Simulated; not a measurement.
# CsCl (Pm-3m): phonons and vibrational spectra

Wanted: phonon frequencies of CsCl (Pm-3m) and what follows from them.

Main program and level: unnamed code; DFT PBE, scalar-relativistic, plane waves, PAW; PAW set soft_1.

## Step 1: Starting point

Symmetry: Pm-3m, No. 221, cubic system. The conventional cell has a = 4.123 Å, b = 4.123 Å, c = 4.123 Å, α = 90.00°, β = 90.00°, γ = 90.00°. Nearest to Cs lie 8 Cl at 3.57 Å. Nearest to Cl lie 8 Cs at 3.57 Å. Farther neighbours and most contacts between anions are not listed.

## Step 2: Bringing the structure to rest

Harmonic phonons are second derivatives at a point where the forces vanish, and they are wanted at zero stress, so atoms and cell are relaxed first.

File input.yaml:

```yaml
crystal:
  lattice:
    - [4.123, 0.0, 0.0]
    - [0.0, 4.123, 0.0]
    - [0.0, 0.0, 4.123]
  atoms:
    - { symbol: Cs, position: [0.0, 0.0, 0.0] }
    - { symbol: Cl, position: [0.5, 0.5, 0.5] }
kpoints:
  mp_grid: { grid: [6, 6, 6] }
hamiltonian:
  xc: pbe
  pseudopotentials: { kind: paw, paw: { folder: soft_1 } }
scf:
  occupations: { method: gaussian, width: 0.02 }
output:
  forces: true
  stress: true
  eigenvalues: true
relax:
  adjacent_minimum: "off"
  f_tol: 0.005
  max_steps: 80
  cell: { stress_tol: 0.05 }
```

On the command line:

```bash
dft run input.yaml --threads 4 --pin off --max-ram 7168MiB --backend cpu --events-out ev --progress --plain --runs-dir out
```

Numbers of over 12 decimals in the logs are rounded to 6 here.

Log:

```text
Engine: dft, x86_64-unknown-linux-gnu
Pseudopotentials: kind: paw
Pseudopotential: Cs, paw, valence charge 9, recommended cutoff 420 eV (normal), soft_1/Cs.paw
Pseudopotential: Cl, paw, valence charge 7, recommended cutoff 420 eV (normal), soft_1/Cl.paw
Functional definition: PBE
  parameter kappa = 0.804
  parameter beta = 0.066725
  exchange = pbe_x(kappa = kappa, mu = beta*pi^2/3)
  correlation = pbe_c(beta = beta)
Crystal: 2 atoms, lattice volume = 70.087 Å³
Basis set: ecut = 420 eV, 1357 PW (Γ), exchange–correlation on 60×60×60 points (8 copies of the dense FFT grid, shifted against one another)
Bands: 12, of which v1, the nominal top of the filled ones, is band 8 counted from 1 (7 counted from 0)
Symmetry: 48 space group operations
Space group: Pm-3m (ITA 221), of the structure as read, at distance tolerance 4.1e-5 Å
k-points: 20 of 216
Non-local potential: Cs, projectors of the file, l = 0: 3, l = 1: 2, l = 2: 2, l = 3: 2
Non-local potential: Cl, projectors of the file, l = 0: 2, l = 1: 2, l = 2: 1
PAW form: soft (Blöchl's): semilocal exchange-correlation on the pseudo side does not see the compensation charge
PAW one-centre angular grid: Cs, 194 points (default); XC on 64 Gauss nodes
PAW one-centre angular grid: Cl, 110 points (default); XC on 64 Gauss nodes
Initial density: superposition of atomic densities (chi_scale 0.1, normalization cell, long waves kept (reshape's long-wave potential 0.00 eV rms))
Initial wavefunctions: pseudopotential atomic-orbital guess
Functional: x = pbe(κ = 0.804, μ = 0.219515), c = pbe(β = 0.066725)
SCF iter   1: F=—  HF=-6754.850112 eV  |F-HF|=—  |Δ(HF+E_count)|=         —  Δρ=3.67e-2  dr2=1.68e0  ethr=3.10e-3  ⟨swp⟩=7.5  Hψ=1729  notcnv=0
preconditioner: auto → none  [insulator: Δε(μ)=3.765 eV  Ē_g=11.610 eV  σ=0.020 eV  W_gap=1.00  n_scr=6 (ndim 8)  ℏωp=16.6 eV  f_vac=0.001  D(μ)=0.00/eV (n_scr^D=0)  ε∞_Penn≈3.0]
SCF iter   2: F=—  HF=-6754.293414 eV  |F-HF|=—  |Δ(HF+E_count)|=   5.57e-1  Δρ=1.14e-2  dr2=1.30e-1  ethr=3.10e-3  ⟨swp⟩=3.5  Hψ=715  notcnv=0
SCF iter   3: F=—  HF=-6754.259405 eV  |F-HF|=—  |Δ(HF+E_count)|=   3.40e-2  Δρ=3.93e-3  dr2=9.21e-3  ethr=8.13e-4  ⟨swp⟩=3.0  Hψ=563  notcnv=0
SCF iter   4: F=—  HF=-6754.263526 eV  |F-HF|=—  |Δ(HF+E_count)|=   4.12e-3  Δρ=8.38e-4  dr2=3.24e-4  ethr=5.76e-5  ⟨swp⟩=2.6  Hψ=569  notcnv=0
SCF iter   5: F=—  HF=-6754.263901 eV  |F-HF|=—  |Δ(HF+E_count)|=   3.75e-4  Δρ=9.20e-5  dr2=1.13e-5  ethr=2.03e-6  ⟨swp⟩=2.0  Hψ=441  notcnv=0
SCF iter   6: F=—  HF=-6754.263921 eV  |F-HF|=—  |Δ(HF+E_count)|=   2.00e-5  Δρ=1.68e-5  dr2=2.12e-7  ethr=7.08e-8  ⟨swp⟩=2.0  Hψ=380  notcnv=0
SCF iter   7: F=-6754.263921 eV  HF=-6754.263921 eV  |F-HF|=4.87e-9  |Δ(HF+E_count)|=   3.06e-8  Δρ=3.10e-6  dr2=7.29e-9  ethr=6.25e-10  ⟨swp⟩=7.0  Hψ=1468  notcnv=0
SCF 1 converged in 7 iterations: F = -6754.263921 eV  dr2 = 7.29e-9
  greatest PAW one-centre occupation: 0.926 electrons in one spin orbital (limit 2), on the Cs atom at site 0 (counted from 0), in its partial waves of l = 0
relax step   1: F+E_penalty+E_count = -6754.26392061 eV  Δ(F+E_penalty+E_count) = +0.000e0 eV  max|allowed force component| = 8.037e-30 eV/Å  Δτ_max = 0.0000 Å  P = +1.002 GPa  Ω = 70.087 Å³  (7 SCF iters, dr2 threshold 1.00e-7 eV, accepted)
Crystal: 2 atoms, lattice volume = 71.894 Å³
Basis set: ecut = 420 eV, 1365 PW (Γ), exchange–correlation on 60×60×60 points (8 copies of the dense FFT grid, shifted against one another)
Initial density: handed on by an earlier stage of this run
Initial wavefunctions: those handed on with the density
iter 1 solved again at ethr=3.60e-6 eV; its pass at ethr=3.10e-3 eV (dr2=5.77e-4 eV) is discarded
SCF iter   1: F=—  HF=-6754.272729 eV  |F-HF|=—  |Δ(HF+E_count)|=         —  Δρ=5.82e-4  dr2=6.19e-4  ethr=3.60e-6  ⟨swp⟩=2.1  Hψ=1990  notcnv=0
preconditioner: auto → none  [insulator: Δε(μ)=5.187 eV  Ē_g=12.100 eV  σ=0.020 eV  W_gap=1.00  n_scr=6 (ndim 8)  ℏωp=16.4 eV  f_vac=0.001  D(μ)=0.00/eV (n_scr^D=0)  ε∞_Penn≈2.8]
SCF iter   2: F=—  HF=-6754.272512 eV  |F-HF|=—  |Δ(HF+E_count)|=   2.16e-4  Δρ=3.20e-4  dr2=6.22e-5  ethr=3.60e-6  ⟨swp⟩=2.8  Hψ=423  notcnv=0
SCF iter   3: F=—  HF=-6754.272528 eV  |F-HF|=—  |Δ(HF+E_count)|=   1.54e-5  Δρ=1.21e-4  dr2=8.81e-6  ethr=3.89e-7  ⟨swp⟩=2.0  Hψ=313  notcnv=0
SCF iter   4: F=-6754.272528 eV  HF=-6754.272528 eV  |F-HF|=9.36e-8  |Δ(HF+E_count)|=   5.05e-7  Δρ=1.02e-5  dr2=8.75e-8  ethr=1.25e-9  ⟨swp⟩=5.3  Hψ=1505  notcnv=0
SCF 2 converged in 4 iterations: F = -6754.272528 eV  dr2 = 8.75e-8
relax step   2: F+E_penalty+E_count = -6754.27252831 eV  Δ(F+E_penalty+E_count) = -8.608e-3 eV  max|allowed force component| = 1.298e-30 eV/Å  Δτ_max = 0.0000 Å  P = +0.540 GPa  Ω = 71.894 Å³  energy of the carried Pulay correction = -1.592e-5 eV  (4 SCF iters, dr2 threshold 2.00e-7 eV, accepted)
Crystal: 2 atoms, lattice volume = 74.123 Å³
Basis set: ecut = 420 eV, 1419 PW (Γ), exchange–correlation on 60×60×60 points (8 copies of the dense FFT grid, shifted against one another)
iter 1 solved again at ethr=5.58e-6 eV; its pass at ethr=3.10e-3 eV (dr2=8.92e-4 eV) is discarded
SCF iter   1: F=—  HF=-6754.276874 eV  |F-HF|=—  |Δ(HF+E_count)|=         —  Δρ=7.20e-4  dr2=9.85e-4  ethr=5.58e-6  ⟨swp⟩=2.2  Hψ=2004  notcnv=0
preconditioner: auto → none  [insulator: Δε(μ)=5.063 eV  Ē_g=12.031 eV  σ=0.020 eV  W_gap=1.00  n_scr=6 (ndim 8)  ℏωp=16.1 eV  f_vac=0.001  D(μ)=0.00/eV (n_scr^D=0)  ε∞_Penn≈2.8]
SCF iter   2: F=—  HF=-6754.276534 eV  |F-HF|=—  |Δ(HF+E_count)|=   3.40e-4  Δρ=3.98e-4  dr2=1.02e-4  ethr=5.58e-6  ⟨swp⟩=2.9  Hψ=488  notcnv=0
SCF iter   3: F=—  HF=-6754.276547 eV  |F-HF|=—  |Δ(HF+E_count)|=   1.34e-5  Δρ=1.49e-4  dr2=1.41e-5  ethr=6.37e-7  ⟨swp⟩=2.0  Hψ=317  notcnv=0
SCF iter   4: F=-6754.276548 eV  HF=-6754.276548 eV  |F-HF|=1.58e-7  |Δ(HF+E_count)|=   1.12e-6  Δρ=1.20e-5  dr2=1.33e-7  ethr=1.25e-9  ⟨swp⟩=5.0  Hψ=1464  notcnv=0
SCF 3 converged in 4 iterations: F = -6754.276548 eV  dr2 = 1.33e-7
relax step   3: F+E_penalty+E_count = -6754.27654839 eV  Δ(F+E_penalty+E_count) = -4.020e-3 eV  max|allowed force component| = 1.323e-30 eV/Å  Δτ_max = 0.0000 Å  P = +0.056 GPa  Ω = 74.123 Å³  energy of the carried Pulay correction = -3.502e-5 eV  (4 SCF iters, dr2 threshold 2.00e-7 eV, accepted)
[...]
relax step   4: F+E_penalty+E_count = -6754.27659511 eV  Δ(F+E_penalty+E_count) = -4.672e-5 eV  max|allowed force component| = 6.508e-30 eV/Å  Δτ_max = 0.0000 Å  P = +0.004 GPa  Ω = 74.388 Å³  energy of the carried Pulay correction = -3.725e-5 eV  (4 SCF iters, dr2 threshold 7.73e-9 eV, accepted)
Initial wavefunctions: pseudopotential atomic-orbital guess (no wavefunctions were taken with the density)
iter 1 solved again at ethr=4.87e-7 eV; its pass at ethr=3.10e-3 eV (dr2=7.80e-5 eV) is discarded
SCF iter   1: F=—  HF=-6754.276578 eV  |F-HF|=—  |Δ(HF+E_count)|=         —  Δρ=3.12e-5  dr2=3.13e-8  ethr=4.87e-7  ⟨swp⟩=3.1  Hψ=2491  notcnv=0
eigensolver tolerance schedule: the retry pair's looser diagonalisation over-reported the residual by 2487.97 of it (diagonalisation noise at 0.64 of the residual, at the tolerance the schedule requests for it); recorded, not acted on — ethr = c·dr2/N_el stays at c = 1.0e-1
preconditioner: auto → none  [insulator: Δε(μ)=5.009 eV  Ē_g=12.006 eV  σ=0.020 eV  W_gap=1.00  n_scr=6 (ndim 8)  ℏωp=16.1 eV  f_vac=0.001  D(μ)=0.00/eV (n_scr^D=0)  ε∞_Penn≈2.8]
SCF iter   2: F=—  HF=-6754.276626 eV  |F-HF|=—  |Δ(HF+E_count)|=   4.83e-5  Δρ=1.56e-5  dr2=1.11e-8  ethr=1.96e-10  ⟨swp⟩=2.9  Hψ=470  notcnv=0
SCF iter   3: F=—  HF=-6754.276631 eV  |F-HF|=—  |Δ(HF+E_count)|=   4.74e-6  Δρ=4.79e-6  dr2=2.59e-9  ethr=6.95e-11  ⟨swp⟩=2.0  Hψ=380  notcnv=0
SCF iter   4: F=—  HF=-6754.276631 eV  |F-HF|=—  |Δ(HF+E_count)|=   4.32e-7  Δρ=5.30e-7  dr2=2.38e-10  ethr=1.62e-11  ⟨swp⟩=2.1  Hψ=364  notcnv=0
SCF iter   5: F=-6754.276631 eV  HF=-6754.276631 eV  |F-HF|=2.73e-11  |Δ(HF+E_count)|=  9.09e-12  Δρ=6.51e-8  dr2=7.39e-13  ethr=1.00e-12  ⟨swp⟩=5.0  Hψ=1247  notcnv=0
SCF 5 converged in 5 iterations: F = -6754.276631 eV  dr2 = 7.39e-13
relax step   5: F+E_penalty+E_count = -6754.27663102 eV  Δ(F+E_penalty+E_count) = -3.591e-5 eV  max|allowed force component| = 7.461e-30 eV/Å  Δτ_max = 0.0000 Å  P = +0.004 GPa  Ω = 74.388 Å³  stress off target by 3.67e-3 GPa  SCF on the basis re-selected at this cell (its energy is not comparable with the rows above)  (5 SCF iters)
basis re-selected at this cell: Δ(F+E_penalty+E_count) = -3.591e-5 eV, ΔP = -0.000 GPa vs the last step (what re-selecting the basis moved, of the pressure what is left beyond the Pulay correction that the steps carried, after the strain that the cell walked since its last selection, with what the two solves' SCF thresholds leave and, on support functions, any second-order correction that the steps lacked; it is no m [...]
SCF converged after 5 iterations
Free energy (F): -6754.276631 eV
Harris-Foulkes:  -6754.276631 eV  (|F-HF|=2.73e-11)
Internal energy: -6754.276631 eV  (E = F + TS)
E sigma→0 (E₀):  -6754.276631 eV
Fermi energy:    5.044838 eV
--- Per-component energies (eV) ---
  E_band       = -61.963041
  E_kinetic    = 297.283570
  E_local      = -439.268664  (includes V_loc(G=0)·N_el)
  E_nonlocal   = 54.021561
  E_hartree    = 145.872305
  E_xc         = -288.191656
  E_vxc        = -255.618087  (∫ρ·V_xc dr)
  E_paw        = -5719.568715  (= ΣΔE_a)
  E_vpaw       = -10.126131  (= ΣTr[D̂ρ^β])
  E_aug_tail   = 0.000104  (compensation charges beyond the density's cutoff)
  E_ewald      = -804.425136
  E_smearing   = -0.000000  (= −TS)
  E_closure    = -0.000000  (closes the sum)
  Σ components = -6754.276631   (vs F -6754.276631, Δ=0.00e0)
--- Forces (eV/Å), atoms counted from 1 ---
  atom   1  Cs     0.00000000     0.00000000     0.00000000
  atom   2  Cl     0.00000000     0.00000000    -0.00000000
  max |Σ_I F_I| component: 1.45e-29 eV/Å
--- Stress (GPa, compression-positive) ---
        0.003671      -0.000000       0.000000
       -0.000000       0.003671       0.000000
        0.000000       0.000000       0.003671
  P = ⅓ Tr σ = 0.0037 GPa (0.037 kbar)
--- Band table (eV; the first three rows and the last of 20) ---
  k-point 0: bands = [... 4 lower, -3.4383, 2.5406, 2.5406, 2.5406, 7.5490, 7.9861, 7.9861, 12.3522]
  k-point 1: bands = [... 4 lower, -3.4107, 2.2309, 2.4966, 2.4966, 8.1324, 8.1569, 8.5740, 12.1249]
  k-point 2: bands = [... 4 lower, -3.3541, 1.7171, 2.4052, 2.4052, 8.6010, 9.2490, 10.0656, 11.8636]
  k-point 19: bands = [... 4 lower, -3.9013, 1.5900, 1.5900, 1.5900, 10.7867, 10.7867, 10.7867, 12.6577]
--- Relaxed structure (4 steps of the walk, 4 accepted, 1 SCFs on fresh bases) ---
  F+E_penalty+E_count = -6754.27663102 eV   max|allowed force component| = 7.461e-30 eV/Å   (the final SCF, on the basis selected at the relaxed cell)
  cell:  # Å, volume = 74.3883 Å³
    - [4.205666, 0, 0]
    - [0, 4.205666, 0]
    - [0, 0, 4.205666]
  atoms:
    - { symbol: Cs, position: [0, 0, 0] }
    - { symbol: Cl, position: [0.500000, 0.500000, 0.500000] }
```

It took 16 s on 4 threads of Intel Xeon at 2.50GHz (Skylake/Cascade Lake), shared host; peak memory 0.36 GiB.

Relaxation path:

| step | energy less that of the first step (eV) | largest force component (eV/Å) | pressure (GPa) | volume (Å³) |
| --- | --- | --- | --- | --- |
| 1 | 0.0000 | 0.0000 | 1.00 | 70.09 |
| 2 | -0.0086 | 0.0000 | 0.54 | 71.89 |
| 3 | -0.0126 | 0.0000 | 0.06 | 74.12 |
| 4 | -0.0127 | 0.0000 | 0.00 | 74.39 |
| 5* | -0.0127 | 0.0000 | 0.00 | 74.39 |

Relaxation steps marked * repeat the geometry before them on a plane-wave basis chosen anew for their cell, so energy and pressure can jump there.

The run keeps the 48 symmetry operations that it works with, so distortions that break them were not tested.

```csv
"conventional cell, symmetrised",before,after,change
a (Å),4.123,4.206,+2.0 %
b (Å),4.123,4.206,+2.0 %
c (Å),4.123,4.206,+2.0 %
volume (Å³/atom),35.04,37.19,+6.1 %
```

The relaxed structure:

```cif
data_structure
_symmetry_space_group_name_H-M 'P 1'
_symmetry_Int_Tables_number 1
_cell_length_a 4.2057
_cell_length_b 4.2057
_cell_length_c 4.2057
_cell_angle_alpha 90.000
_cell_angle_beta 90.000
_cell_angle_gamma 90.000
_cell_volume 74.39
loop_
_atom_site_label
_atom_site_type_symbol
_atom_site_fract_x
_atom_site_fract_y
_atom_site_fract_z
_atom_site_occupancy
Cs1 Cs 0.00000 0.00000 0.00000 1
Cl2 Cl 0.50000 0.50000 0.50000 1
```

Numbers from this step:

| Quantity | Value |
| --- | --- |
| pressure | 0.003671 GPa |
| gap on the k-mesh | 5.008 eV |
| volume per atom | 37.19 Å³ |
| direct gap on mesh | 5.008 eV |

In this step the volume went from 35.04 to 37.19 Å³/atom.

## Step 3: Relaxing to small forces for the phonons

Phonons need a cell at rest on their own settings, so the relaxation is repeated with tight tolerances on forces and stress on the k mesh and occupations of the first response run.

File input.yaml:

```yaml
crystal:
  lattice:
    - [4.2056660179, 0.0, 0.0]
    - [0.0, 4.2056660179, 0.0]
    - [0.0, 0.0, 4.2056660179]
  atoms:
    - { symbol: Cs, position: [0.0, 0.0, 0.0] }
    - { symbol: Cl, position: [0.5, 0.5, 0.5] }
kpoints:
  mp_grid: { grid: [6, 6, 6] }
hamiltonian:
  xc: pbe
  pseudopotentials: { kind: paw, paw: { folder: soft_1 } }
scf:
  occupations: { method: fixed }
output:
  forces: true
  stress: true
  eigenvalues: true
  write_density: true
  write_potential: true
  elf: true
  volumetric_format: npy
relax:
  adjacent_minimum: "off"
  f_tol: 0.001
  max_steps: 60
  cell: { stress_tol: 0.01 }
```

Log:

```text
[...]
Crystal: 2 atoms, lattice volume = 74.388 Å³
Basis set: ecut = 420 eV, 1419 PW (Γ), exchange–correlation on 60×60×60 points (8 copies of the dense FFT grid, shifted against one another)
Bands: 12, of which v1, the nominal top of the filled ones, is band 8 counted from 1 (7 counted from 0)
Symmetry: 48 space group operations
[...]
k-points: 20 of 216
[...]
k-point 19: bands = [... 4 lower, -3.9013, 1.5900, 1.5900, 1.5900, 10.7867, 10.7867, 10.7867, 12.6577]
--- Relaxed structure (1 steps of the walk, 1 accepted, 1 SCFs on fresh bases) ---
[...]
cell:  # Å, volume = 74.3883 Å³
    - [4.2056660179, 0.0, 0.0]
    - [0.0, 4.2056660179, 0.0]
    - [0.0, 0.0, 4.2056660179]
  atoms:
    - { symbol: Cs, position: [0.0, 0.0, 0.0] }
    - { symbol: Cl, position: [0.500000, 0.500000, 0.500000] }
[key lines of the parts left out:]
SCF converged after 6 iterations
Free energy (F): -6754.276631 eV
Fermi energy:    2.540634 eV
P = ⅓ Tr σ = 0.0037 GPa (0.037 kbar)
```

The job ended after 7 s (4 threads; peak memory 0.36 GiB; 7.6 s of CPU time).

Little changed from the start: no atom moved by 0.005 Å and no cell edge by 0.1 %.

Numbers from this step:

| Quantity | Value |
| --- | --- |
| pressure | 0.003672 GPa |

Electrostatic potential energy in the ac plane at fractional y = 0.000, with atoms of Cs within 0.2 Å of it. With pseudopotentials it is smooth inside the atoms' cores, unlike the true potential.

Ten even steps from '_' (-20 eV) to '@' (9 eV), each cell a mean:
```
______::**%%%%@@%%%%++..____
______==##%%@@@@@@%%**::____
__..--**%%@@@@@@@@%%##++::..
==++##%%%%@@@@@@@@@@%%##**++
##%%%%@@@@@@@@@@@@@@@@%%%%%%
%%%%@@@@@@@@@@@@@@@@@@@@@@%%
@@@@@@@@@@@@@@@@@@@@@@@@@@@@
%%@@@@@@@@@@@@@@@@@@@@@@@@%%
%%%%%%@@@@@@@@@@@@@@@@@@%%%%
****##%%@@@@@@@@@@@@%%%%##**
::::++##%%@@@@@@@@@@%%**==::
____..++##%%@@@@@@%%##--____
______::**%%@@@@%%%%++..____
______::**%%%%@@%%##==______
```
Columns run along a (4.2 Å; values clipped at the 3rd and 97th percentile), rows up along c (4.2 Å). Atoms in or near the plane, at fractional coordinates: Cs at (0.00, 0.00).

Valence density in the ac plane at fractional y = 0.000, with atoms of Cs within 0.2 Å of it. It is the smooth field of the valence electrons, not physical close to the nuclei.

Ten even steps from '_' (-0.3 e/Å³) to '@' (1.1 e/Å³), each cell a mean:
```
::**@@##==::::::::--++%%@@++
%%@@@@**--::::::::::==##@@@@
@@%%**==::::::::::::--==##%%
++==----::::::::::::::--==++
----::::::::::::::::::::::--
::::::::::::::::::::::::::::
::::::::::::::::::::::::::::
::::::::::::::::::::::::::::
::::::::::::::::::::::::::::
====--::::::::::::::::::--==
####++--::::::::::::--==**##
@@@@%%++--::::::::::--**@@@@
==##@@##==::::::::--==%%@@**
__==@@##==::::::::--++@@%%::
```
Columns run along a (4.2 Å), rows up along c (4.2 Å). Atoms in or near the plane, at fractional coordinates: Cs at (0.00, 0.00).

ELF in the ac plane at fractional y = 0.000, with atoms of Cs within 0.2 Å of it. It is the smooth field of the valence electrons, not physical close to the nuclei.

Ten even steps from '0' (0.01) to '9' (0.89), each cell a mean:
```
26998400169984
78997300048998
99985100026999
99851000002689
76310000000246
11000000000001
00000000000000
00000000000000
44200000000134
98630000001578
99973000015899
99996200038999
47998400169986
04999400179972
```
Columns run along a (4.2 Å), rows up along c (4.2 Å). Atoms in or near the plane, at fractional coordinates: Cs at (0.00, 0.00).

The forces vanish by symmetry and the pressure is 0.004 GPa, within the tolerances set. The cell now holds 37.19 Å³/atom.

[end of part 1 of 2]

[Logs are printed without paths, hosts, clocks, repeated set-up lines and the standing remarks that a program may print on its own settings, such as how far it seeks lower states.]

[Hosts, paths, dates, database ids (printed as entryN), source tags and the programs' standing remarks are cut or masked in the printed files.]
